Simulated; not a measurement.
## Quasi-harmonic thermodynamics of CaS (Oldhamite, Fm-3m)

Aim: the lattice, expansion, heat capacity and bulk modulus of CaS (Oldhamite) as it warms.

Experimental results on record:
- heat capacity C_P per formula unit 47.4 J/mol/K near room temperature (given in “High-Throughput Prediction of Finite-Temperature Properties using the Quasi-Harmonic Approximation”, 2016, arXiv:1603.06924)

Main program and level: unnamed code; DFT RPBE, scalar-relativistic, plane waves, PAW.

The database entry behind the starting cell differs from later determinations by our own check (0.1 to 0.3 % short, probably kX units), so it need not match the best structure at ambient conditions.

## Step 1: The structure

It takes space group Fm-3m (No. 225, cubic). Conventional cell: a = 5.686 Å, b = 5.686 Å, c = 5.686 Å, α = 90.00°, β = 90.00°, γ = 90.00°. Nearest to Ca lie 6 S at 2.84 Å. Nearest to S lie 6 Ca at 2.84 Å. Farther neighbours and most contacts between anions are not listed.

Structure file:

```cif
data_structure
_symmetry_space_group_name_H-M 'Fm-3m'
_symmetry_Int_Tables_number 225
_cell_length_a 5.6860
_cell_length_b 5.6860
_cell_length_c 5.6860
_cell_angle_alpha 90.000
_cell_angle_beta 90.000
_cell_angle_gamma 90.000
_cell_volume 183.83
loop_
_atom_site_label
_atom_site_type_symbol
_atom_site_symmetry_multiplicity
_atom_site_Wyckoff_symbol
_atom_site_fract_x
_atom_site_fract_y
_atom_site_fract_z
_atom_site_occupancy
Ca1 Ca 4 a 0.00000 0.00000 0.00000 1
S1 S 4 b 0.50000 0.00000 0.00000 1
```

## Step 2: Probe on a coarse mesh

Before spending time, one coarse run tells the gap and the pressure of the starting cell.

Contents of input.yaml:

```yaml
crystal:
  lattice:
    - [0.0, 2.843, 2.843]
    - [2.843, 0.0, 2.843]
    - [2.843, 2.843, 0.0]
  atoms:
    - { symbol: Ca, position: [0.0, 0.0, 0.0] }
    - { symbol: S, position: [0.5, 0.5, 0.5] }
kpoints:
  mp_grid: { grid: [6, 6, 6] }
hamiltonian:
  xc: rpbe
scf:
  occupations: { method: gaussian, width: 0.1 }
output:
  forces: true
  stress: true
  eigenvalues: true
```

Started as:

```
$ dft run input.yaml --threads 2 --pin off --max-ram 5120MiB --backend cpu --events-out ev --progress --plain --runs-dir out
```

Numbers of over 12 decimals in the logs are rounded to 6 here.

Log:

```text
Engine: dft, aarch64-unknown-linux-gnu
Pseudopotentials: kind: paw
Pseudopotential: Ca, paw, valence charge 10, recommended cutoff 420 eV (normal), Ca.paw
Pseudopotential: S, paw, valence charge 6, recommended cutoff 420 eV (normal), S.paw
Functional definition: RPBE
  parameter kappa = 0.804
  parameter beta = 0.066725
  exchange = rpbe_x(kappa = kappa, mu = beta*pi^2/3)
  correlation = pbe_c(beta = beta)
Crystal: 2 atoms, lattice volume = 45.958 Å³
Basis set: ecut = 420 eV, 893 PW (Γ), exchange–correlation on 54×54×54 points (8 copies of the dense FFT grid, shifted against one another)
Bands: 12, of which v1, the nominal top of the filled ones, is band 8 counted from 1 (7 counted from 0)
Symmetry: 48 space group operations
Space group: Fm-3m (ITA 225), of the structure as read, at distance tolerance 3.6e-5 Å
k-points: 16 of 216
Non-local potential: Ca, projectors of the file, l = 0: 3, l = 1: 2, l = 2: 2
Non-local potential: S, projectors of the file, l = 0: 2, l = 1: 2, l = 2: 2
PAW form: soft (Blöchl's): semilocal exchange-correlation on the pseudo side does not see the compensation charge
PAW frozen core: Ca, regenerated for the run's functional, and the local potential with it (the file was generated under x = pbe(κ = 0.804, μ = 0.219515), c = pbe(β = 0.066725))
PAW frozen core: S, regenerated for the run's functional, and the local potential with it (the file was generated under x = pbe(κ = 0.804, μ = 0.219515), c = pbe(β = 0.066725))
PAW one-centre angular grid: Ca, 110 points (default); XC on 64 Gauss nodes
PAW one-centre angular grid: S, 110 points (default); XC on 64 Gauss nodes
Initial density: superposition of atomic densities (neutral atoms: chi_scale 0, normalization atom), corrected by the library's trained network
Initial wavefunctions: pseudopotential atomic-orbital guess
Functional: x = rpbe, c = pbe(β = 0.066725)
SCF iter   1: F=—  HF=-2730.973805 eV  |F-HF|=—  |Δ(HF+E_count)|=         —  Δρ=2.38e-3  dr2=2.82e-3  ethr=1.77e-3  ⟨swp⟩=6.5  Hψ=1304  notcnv=0
preconditioner: auto → none  [insulator: Δε(μ)=2.495 eV  Ē_g=16.445 eV  σ=0.100 eV  W_gap=1.00  n_scr=14 (ndim 8)  ℏωp=20.5 eV  f_vac=0.000  D(μ)=0.00/eV (n_scr^D=0)  ε∞_Penn≈2.6]
SCF iter   2: F=—  HF=-2730.973730 eV  |F-HF|=—  |Δ(HF+E_count)|=   7.55e-5  Δρ=1.34e-3  dr2=5.21e-4  ethr=1.76e-5  ⟨swp⟩=2.1  Hψ=389  notcnv=0
SCF iter   3: F=—  HF=-2730.973721 eV  |F-HF|=—  |Δ(HF+E_count)|=   9.38e-6  Δρ=6.18e-4  dr2=1.04e-4  ethr=3.26e-6  ⟨swp⟩=2.5  Hψ=280  notcnv=0
SCF iter   4: F=—  HF=-2730.973763 eV  |F-HF|=—  |Δ(HF+E_count)|=   4.20e-5  Δρ=1.73e-4  dr2=1.44e-5  ethr=6.49e-7  ⟨swp⟩=1.0  Hψ=192  notcnv=0
SCF iter   5: F=—  HF=-2730.973817 eV  |F-HF|=—  |Δ(HF+E_count)|=   5.49e-5  Δρ=2.84e-5  dr2=6.09e-7  ethr=9.00e-8  ⟨swp⟩=2.4  Hψ=246  notcnv=0
SCF iter   6: F=-2730.973817 eV  HF=-2730.973817 eV  |F-HF|=1.70e-9  |Δ(HF+E_count)|=   4.44e-8  Δρ=2.67e-6  dr2=2.87e-9  ethr=6.25e-10  ⟨swp⟩=6.2  Hψ=1011  notcnv=0
SCF 1 converged in 6 iterations: F = -2730.973817 eV  dr2 = 2.87e-9
  greatest PAW one-centre occupation: 0.995 electrons in one spin orbital (limit 2), on the Ca atom at site 0 (counted from 0), in its partial waves of l = 0
SCF converged after 6 iterations
Free energy (F): -2730.973817 eV
Harris-Foulkes:  -2730.973817 eV  (|F-HF|=1.70e-9)
Internal energy: -2730.973817 eV  (E = F + TS)
E sigma→0 (E₀):  -2730.973817 eV
Fermi energy:    7.359806 eV
--- Per-component energies (eV) ---
  E_band       = -132.525342
  E_kinetic    = 387.130894
  E_local      = -820.802300  (includes V_loc(G=0)·N_el)
  E_nonlocal   = 90.176861
  E_hartree    = 270.369611
  E_xc         = -237.038817
  E_vxc        = -261.212316  (∫ρ·V_xc dr)
  E_paw        = -1465.588160  (= ΣΔE_a)
  E_vpaw       = -68.556390  (= ΣTr[D̂ρ^β])
  E_aug_tail   = -0.000004  (compensation charges beyond the density's cutoff)
  E_ewald      = -955.134092
  E_core_change = -0.087810  (= ΣΔE_core)
  E_smearing   = -0.000000  (= −TS)
  E_closure    = -0.000000  (closes the sum)
  Σ components = -2730.973817   (vs F -2730.973817, Δ=0.00e0)
--- Forces (eV/Å), atoms counted from 1 ---
  atom   1  Ca    -0.00000000     0.00000000    -0.00000000
  atom   2  S      0.00000000     0.00000000    -0.00000000
  max |Σ_I F_I| component: 3.22e-30 eV/Å
--- Stress (GPa, compression-positive) ---
        3.042162      -0.000000       0.000000
       -0.000000       3.042162      -0.000000
       -0.000000       0.000000       3.042162
  P = ⅓ Tr σ = 3.0422 GPa (30.422 kbar)
--- Band table (eV; the first three rows and the last of 16) ---
  k-point 0: bands = [... 4 lower, -5.1948, 6.1223, 6.1223, 6.1223, 10.3884, 10.3884, 10.3884, 10.5007]
  k-point 1: bands = [... 4 lower, -5.0106, 5.1050, 5.7606, 5.7606, 10.4197, 10.7741, 10.7741, 11.6369]
  k-point 2: bands = [... 4 lower, -4.6112, 3.6735, 5.2057, 5.2057, 10.7880, 11.6994, 11.6994, 12.9372]
  k-point 15: bands = [... 4 lower, -4.4887, 4.0860, 4.7376, 4.7586, 9.8996, 12.1117, 12.1278, 12.7240]
```

Run time: 0.4 s. Hardware: 2 threads of Arm Neoverse V2, shared host; peak memory 0.26 GiB.

This step gave:

| Property | Result |
| --- | --- |
| pressure | 3.042 GPa |
| gap on the k-mesh | 2.475 eV |
| volume per atom | 22.98 Å³ |

The start is under 3.0 GPa at this level and looks like an insulator or semiconductor on this mesh.

## Step 3: Relaxation

Phonons are second derivatives about a minimum, so cell and atoms are relaxed first, inside the symmetry of the start.

input.yaml, the sections that differ from step 2:

```yaml
kpoints:
  mp_grid: { grid: [8, 8, 8] }
scf:
  occupations: { method: gaussian, width: 0.02 }
relax:
  adjacent_minimum: "off"
  f_tol: 0.005
  max_steps: 80
  cell: { stress_tol: 0.05 }
# crystal, hamiltonian, output: as in step 2
```

Log:

```text
[...]
Crystal: 2 atoms, lattice volume = 45.958 Å³
Basis set: ecut = 420 eV, 893 PW (Γ), exchange–correlation on 54×54×54 points (8 copies of the dense FFT grid, shifted against one another)
Bands: 12, of which v1, the nominal top of the filled ones, is band 8 counted from 1 (7 counted from 0)
Symmetry: 48 space group operations
[...]
k-points: 29 of 512
[...]
SCF iter   1: F=—  HF=-2730.974345 eV  |F-HF|=—  |Δ(HF+E_count)|=         —  Δρ=2.37e-3  dr2=2.72e-3  ethr=1.77e-3  ⟨swp⟩=7.6  Hψ=2518  notcnv=0
[...]
SCF iter   6: F=-2730.974246 eV  HF=-2730.974246 eV  |F-HF|=3.00e-9  |Δ(HF+E_count)|=   2.88e-9  Δρ=2.25e-6  dr2=9.46e-10  ethr=3.83e-10  ⟨swp⟩=2.5  Hψ=1222  notcnv=0
SCF 1 converged in 6 iterations: F = -2730.974246 eV  dr2 = 9.46e-10
[...]
relax step   1: F+E_penalty+E_count = -2730.97424557 eV  Δ(F+E_penalty+E_count) = +0.000e0 eV  max|allowed force component| = 4.865e-30 eV/Å  Δτ_max = 0.0000 Å  P = +3.036 GPa  Ω = 45.958 Å³  (6 SCF iters, dr2 threshold 1.00e-7 eV, accepted)
Crystal: 2 atoms, lattice volume = 49.726 Å³
Basis set: ecut = 420 eV, 941 PW (Γ), exchange–correlation on 54×54×54 points (8 copies of the dense FFT grid, shifted against one another)
[...]
iter 1 solved again at ethr=4.82e-5 eV; its pass at ethr=3.10e-3 eV (dr2=7.72e-3 eV) is discarded
[...]
SCF iter   6: F=-2730.991432 eV  HF=-2730.991432 eV  |F-HF|=1.74e-8  |Δ(HF+E_count)|=   2.18e-6  Δρ=3.56e-6  dr2=8.64e-9  ethr=1.25e-9  ⟨swp⟩=6.6  Hψ=1855  notcnv=0
SCF 2 converged in 6 iterations: F = -2730.991432 eV  dr2 = 8.64e-9
relax step   2: F+E_penalty+E_count = -2730.99143234 eV  Δ(F+E_penalty+E_count) = -1.719e-2 eV  max|allowed force component| = 3.418e-30 eV/Å  Δτ_max = 0.0000 Å  P = -1.274 GPa  Ω = 49.726 Å³  energy of the carried Pulay correction = -1.951e-4 eV  (6 SCF iters, dr2 threshold 2.00e-7 eV, accepted)
Crystal: 2 atoms, lattice volume = 48.550 Å³
[...]
SCF iter   5: F=-2730.996647 eV  HF=-2730.996647 eV  |F-HF|=1.50e-7  |Δ(HF+E_count)|=   2.18e-6  Δρ=1.30e-5  dr2=1.06e-7  ethr=1.25e-9  ⟨swp⟩=3.0  Hψ=1396  notcnv=0
SCF 3 converged in 5 iterations: F = -2730.996647 eV  dr2 = 1.06e-7
relax step   3: F+E_penalty+E_count = -2730.99664681 eV  Δ(F+E_penalty+E_count) = -5.214e-3 eV  max|allowed force component| = 1.759e-30 eV/Å  Δτ_max = 0.0000 Å  P = -0.106 GPa  Ω = 48.550 Å³  energy of the carried Pulay correction = -1.358e-4 eV  (5 SCF iters, dr2 threshold 2.00e-7 eV, accepted)
[...]
relax step   4: F+E_penalty+E_count = -2730.99668523 eV  Δ(F+E_penalty+E_count) = -3.842e-5 eV  max|allowed force component| = 2.745e-30 eV/Å  Δτ_max = 0.0000 Å  P = -0.004 GPa  Ω = 48.454 Å³  energy of the carried Pulay correction = -1.309e-4 eV  (4 SCF iters, dr2 threshold 2.82e-8 eV, accepted)
Basis set: ecut = 420 eV, 941 PW (Γ), exchange–correlation on 60×60×60 points (8 copies of the dense FFT grid, shifted against one another)
[...]
SCF iter   1: F=—  HF=-2730.996819 eV  |F-HF|=—  |Δ(HF+E_count)|=         —  Δρ=5.33e-5  dr2=1.90e-7  ethr=6.72e-7  ⟨swp⟩=2.8  Hψ=3374  notcnv=0
eigensolver tolerance schedule: the retry pair's looser diagonalisation over-reported the residual by 563.73 of it (diagonalisation noise at 0.14 of the residual, at the tolerance the schedule requests for it); recorded, not acted on — ethr = c·dr2/N_el stays at c = 1.0e-1
[...]
SCF iter   2: F=—  HF=-2730.996826 eV  |F-HF|=—  |Δ(HF+E_count)|=   6.30e-6  Δρ=2.62e-5  dr2=4.90e-8  ethr=1.19e-9  ⟨swp⟩=2.0  Hψ=577  notcnv=0
[...]
SCF iter   7: F=-2730.996826 eV  HF=-2730.996826 eV  |F-HF|=1.82e-12  |Δ(HF+E_count)|=  9.09e-12  Δρ=3.25e-8  dr2=5.82e-13  ethr=1.00e-12  ⟨swp⟩=5.4  Hψ=1258  notcnv=0
SCF 5 converged in 7 iterations: F = -2730.996826 eV  dr2 = 5.82e-13
relax step   5: F+E_penalty+E_count = -2730.99682611 eV  Δ(F+E_penalty+E_count) = -1.409e-4 eV  max|allowed force component| = 2.104e-30 eV/Å  Δτ_max = 0.0000 Å  P = -0.004 GPa  Ω = 48.454 Å³  stress off target by 3.58e-3 GPa  SCF on the basis re-selected at this cell (its energy is not comparable with the rows above)  (7 SCF iters)
basis re-selected at this cell: Δ(F+E_penalty+E_count) = -1.409e-4 eV, ΔP = +0.001 GPa vs the last step (what re-selecting the basis moved, of the pressure what is left beyond the Pulay correction that the steps carried, after the strain that the cell walked since its last selection, with what the two solves' SCF thresholds leave and, on support functions, any second-order correction that the steps lacked; it is no measure of the basis error at this ecutwfc). The dense FFT grid was sized anew with the basis: this SCF ran on 30×30×30 points, the steps before it on 27×27×27, so part of this shift can come from that change (see relax.cell in the input reference). [rest of the remark cut]
SCF converged after 7 iterations
Free energy (F): -2730.996826 eV
[...]
Internal energy: -2730.996826 eV  (E = F + TS)
E sigma→0 (E₀):  -2730.996826 eV
Fermi energy:    6.884431 eV
[...]
--- Stress (GPa, compression-positive) ---
       -0.003580       0.000000      -0.000000
       -0.000000      -0.003580      -0.000000
       -0.000000      -0.000000      -0.003580
  P = ⅓ Tr σ = -0.0036 GPa (-0.036 kbar)
--- Band table (eV; the first three rows and the last of 29) ---
  k-point 0: bands = [... 4 lower, -5.5571, 5.5912, 5.5912, 5.5912, 9.6495, 9.8565, 9.8565, 9.8565]
  k-point 1: bands = [... 4 lower, -5.4637, 4.9823, 5.3929, 5.3929, 9.8193, 10.0666, 10.0666, 10.4114]
  k-point 2: bands = [... 4 lower, -5.2272, 3.9003, 4.9950, 4.9950, 9.9493, 10.6007, 10.6007, 11.6623]
  k-point 28: bands = [... 4 lower, -4.8996, 3.9304, 3.9304, 4.1662, 10.4558, 10.4558, 11.5206, 11.8572]
--- Relaxed structure (4 steps of the walk, 4 accepted, 1 SCFs on fresh bases) ---
  F+E_penalty+E_count = -2730.99682611 eV   max|allowed force component| = 2.104e-30 eV/Å   (the final SCF, on the basis selected at the relaxed cell)
  cell:  # Å, volume = 48.4537 Å³
    - [0, 2.893559, 2.893559]
    - [2.893559, 0, 2.893559]
    - [2.893559, 2.893559, 0]
  atoms:
    - { symbol: Ca, position: [0, 0, 0] }
    - { symbol: S, position: [0.5, 0.5, 0.5] }
```

Elapsed: 2.7 s, on 2 threads; peak memory 0.3 GiB; 5 s of CPU time.

Relaxation path:

```
step  energy less that of the first step (eV)  largest force component (eV/Å)  pressure (GPa)  volume (Å³)
   1                                   0.0000                          0.0000            3.04        45.96
   2                                  -0.0172                          0.0000           -1.27        49.73
   3                                  -0.0224                          0.0000           -0.11        48.55
   4                                  -0.0224                          0.0000            0.00        48.45
  5*                                  -0.0226                          0.0000            0.00        48.45
```

Relaxation steps marked * repeat the geometry before them on a plane-wave basis chosen anew for their cell, so energy and pressure can jump there.

The run keeps the 48 symmetry operations that it works with, so distortions that break them were not tested.

```
conventional cell, symmetrised  before  after  change
                         a (Å)   5.686  5.787  +1.8 %
                         b (Å)   5.686  5.787  +1.8 %
                         c (Å)   5.686  5.787  +1.8 %
              volume (Å³/atom)   22.98  24.23  +5.4 %
```

Final coordinates:

```xyz
2
Lattice="0.0000 2.8936 2.8936 2.8936 0.0000 2.8936 2.8936 2.8936 0.0000" Properties=species:S:1:pos:R:3 pbc="T T T"
Ca    0.0000    0.0000    0.0000
S     2.8936    2.8936    2.8936
```

Numbers from this step:

* pressure: -0.003580 GPa
* gap on the k-mesh: 2.586 eV
* volume per atom: 24.23 Å³

The relaxation ends with a pressure of 0.00 GPa.

## Step 4: Tight relaxation

The thresholds are tightened for a last relaxation ahead of the phonons, and where mesh or smearing change with them the cell follows.

input.yaml, the sections that differ from step 3:

```yaml
crystal:
  lattice:
    - [0.0, 2.8935591281, 2.8935591281]
    - [2.8935591281, 0.0, 2.8935591281]
    - [2.8935591281, 2.8935591281, 0.0]
  atoms:
    - { symbol: Ca, position: [0.0, 0.0, 0.0] }
    - { symbol: S, position: [0.5, 0.5, 0.5] }
scf:
  occupations: { method: fixed }
relax:
  adjacent_minimum: "off"
  f_tol: 0.001
  max_steps: 60
  cell: { stress_tol: 0.01 }
# kpoints, hamiltonian, output: as in step 3
```

Log:

```text
[...]
Crystal: 2 atoms, lattice volume = 48.454 Å³
Basis set: ecut = 420 eV, 941 PW (Γ), exchange–correlation on 60×60×60 points (8 copies of the dense FFT grid, shifted against one another)
Bands: 12, of which v1, the nominal top of the filled ones, is band 8 counted from 1 (7 counted from 0)
Symmetry: 48 space group operations
[...]
k-points: 29 of 512
[...]
k-point 28: bands = [... 4 lower, -4.8996, 3.9304, 3.9304, 4.1662, 10.4558, 10.4558, 11.5206, 11.8572]
--- Relaxed structure (1 steps of the walk, 1 accepted, 1 SCFs on fresh bases) ---
[...]
cell:  # Å, volume = 48.4537 Å³
    - [0.0, 2.8935591281, 2.8935591281]
    - [2.8935591281, 0.0, 2.8935591281]
    - [2.8935591281, 2.8935591281, 0.0]
  atoms:
    - { symbol: Ca, position: [0.0, 0.0, 0.0] }
    - { symbol: S, position: [0.5, 0.5, 0.5] }
[key lines of the parts left out:]
SCF converged after 9 iterations
Free energy (F): -2730.996826 eV
Fermi energy:    5.591233 eV
P = ⅓ Tr σ = -0.0036 GPa (-0.036 kbar)
```

It took 1.3 s on 2 threads; peak memory 0.29 GiB.

Little changed from the start: no atom moved by 0.005 Å and no cell edge by 0.1 %.

The residual pressure is -0.0036 GPa, small enough for phonons.

## Step 5: An input with a fault

This input was changed on purpose, to see how the program answers.

input.yaml, the sections that differ from step 4:

```yaml
scf:
  occupations: { method: fixed }
  max_iter: 80
output:
  eigenvalues: true
phonons:
  supercell: [2, 2, 2]
  qmesh: [4, 4, 4]
  thermal_expansion: {}
# crystal, kpoints, hamiltonian: as in step 4
# relax: removed
```

Log:

```text
Error: invalid value for `phonons.qmesh`: set beside supercell — each asks for the run's force constants: supercell solves them in one diagonal repeat, and qmesh at the wavevectors of a mesh, each in its own smallest supercell; remove one of the two (the mesh that the density of states and the thermodynamic sums are integrated on is interpolated_qmesh)
```

It took 0.01 s on 2 threads; peak memory 0.05 GiB.

The input was rejected at the start.

The program's message: “Error: invalid value for `phonons.qmesh`: set beside supercell — each asks for the run's force constants: supercell solves them in one diagonal repeat, and qmesh at the wavevectors of a mesh, each in …”

The fault put into the input: a supercell and a q mesh together.

[end of part 1 of 3]

[Logs are printed without paths, hosts, clocks, repeated set-up lines and the standing remarks that a program may print on its own settings, such as how far it seeks lower states.]

[Hosts, paths, dates, database ids (printed as entryN), source tags and the programs' standing remarks are cut or masked in the printed files.]

[A step with changed settings may run another functional than the one named; its input shows which.]
